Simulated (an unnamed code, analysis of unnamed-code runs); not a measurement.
## Charge-transition level of the S vacancy in bulk 2H-MoS2 (PBE-D3(BJ)): cost of one run

unnamed code; plane-wave PAW DFT, PBE-D3(BJ); relaxation of all atoms of a defect supercell. The cell holds 95 atoms.

File relax1/input.yaml:

```yaml
relax:
  f_tol: 0.02
  max_steps: 80
  escape_saddle: false
crystal:
  lattice:
    - [12.59669728, 0.0, 0.0]
    - [-6.29834864, 10.90905985, 0.0]
    - [0.0, 0.0, 12.09004517]
  atoms:
    - { symbol: Mo, position: [0.083333333, 0.166666667, 0.25] }
    - { symbol: Mo, position: [0.166666667, 0.083333333, 0.75] }
[... 24 atom lines left out ...]
    - { symbol: S, position: [0.333333333, 0.166666667, 0.620493402] }
[... 4 atom lines left out ...]
    - { symbol: Mo, position: [0.416666667, 0.333333333, 0.75] }
    - { symbol: S, position: [0.333333333, 0.416666667, 0.620493402] }
[... 2 atom lines left out ...]
    - { symbol: S, position: [0.416666667, 0.333333333, 0.379506598] }
[... 14 atom lines left out ...]
    - { symbol: S, position: [0.583333333, 0.166666667, 0.620493402] }
[... 4 atom lines left out ...]
    - { symbol: Mo, position: [0.666666667, 0.333333333, 0.75] }
[... 1 atom line left out ...]
    - { symbol: S, position: [0.583333333, 0.416666667, 0.879506598] }
[... 2 atom lines left out ...]
    - { symbol: Mo, position: [0.666666667, 0.583333333, 0.75] }
    - { symbol: S, position: [0.583333333, 0.666666667, 0.620493402] }
[... 2 atom lines left out ...]
    - { symbol: S, position: [0.666666667, 0.583333333, 0.379506598] }
[... 14 atom lines left out ...]
    - { symbol: S, position: [0.833333333, 0.416666667, 0.620493402] }
[... 5 atom lines left out ...]
    - { symbol: S, position: [0.833333333, 0.666666667, 0.620493402] }
[... 8 atom lines left out ...]
    - { symbol: S, position: [0.916666667, 0.833333333, 0.379506598] }
  host:
    repeats: [4, 4, 1]
    atoms:
      - { symbol: Mo, position: [0.333333333, 0.666666667, 0.25] }
      - { symbol: Mo, position: [0.666666667, 0.333333333, 0.75] }
      - { symbol: S, position: [0.333333333, 0.666666667, 0.620493402] }
      - { symbol: S, position: [0.666666667, 0.333333333, 0.120493402] }
      - { symbol: S, position: [0.333333333, 0.666666667, 0.879506598] }
      - { symbol: S, position: [0.666666667, 0.333333333, 0.379506598] }
total_charge: -1
basis:
  ecutwfc: 420
  xc_grid: 2
hamiltonian:
  xc: pbe
  dispersion: d3bj
kpoints:
  mp_grid: { grid: [1, 1, 1], shift: [0.25, 0.25, 0.25] }
magnetization:
  spin_polarized: true
  initial_magnetization: 1
  spin_locking: { lock_magnetization: hard }
scf:
  occupations: { method: fermi_dirac, width: 0.01 }
  max_iter: 120
output:
  forces: true
  charged_corrections:
    epsilon: [15.55, 15.55, 7.13]
    static_epsilon: [15.73, 15.73, 7.19]
    defect_position: [0.583333, 0.416667, 0.620493]
checkpoint:
  write: "../relax1.run"
  compress: false
  write_wavefunctions: true
  write_every: 100000
```

On the command line:

```sh
$ dft run input.yaml --threads 4 --pin off --max-ram 7536MiB --backend cpu --events-out ev --progress --plain --runs-dir out
```

For reference, a run of the same kind (95 atoms, 1 k-point, 508 bands and 32,453 plane waves; 59 SCF cycles) took 5.2 min and 4.5 GiB on the same hardware.

What time and memory should one allow on 4 threads of Arm Neoverse V2, shared host?

A cutoff of 420 eV is a sphere of radius 10.5 Å⁻¹, so a cell of 1661 Å³ holds about V·G³/6π² = 32,469 plane waves. The run has 1 k-point, 509 bands, 32,453 plane waves and two spins. Taking the work of a cycle as k-points × spins × bands × plane waves, that is 2 times the reference, or 10 min at the reference's 59 cycles. The run needed 131 SCF cycles over 10 ionic steps, which makes it about 23 min. One copy of the wavefunctions takes 0.49 GiB at 16 bytes a coefficient, against 0.25 GiB in the reference; grids, projectors and work arrays come on top. Measured: about 24 min, with a peak of 5.2 GiB. The estimate holds within 25 %.

[Logs are printed without paths, hosts, clocks, repeated set-up lines and the standing remarks that a program may print on its own settings, such as how far it seeks lower states.]

[Hosts, paths, dates, database ids (printed as entryN), source tags and the programs' standing remarks are cut or masked in the printed files.]

[For some hosts the program warned that the k-mesh of the response run may be too coarse for force constants and the static dielectric constant; such warnings are not shown here.]
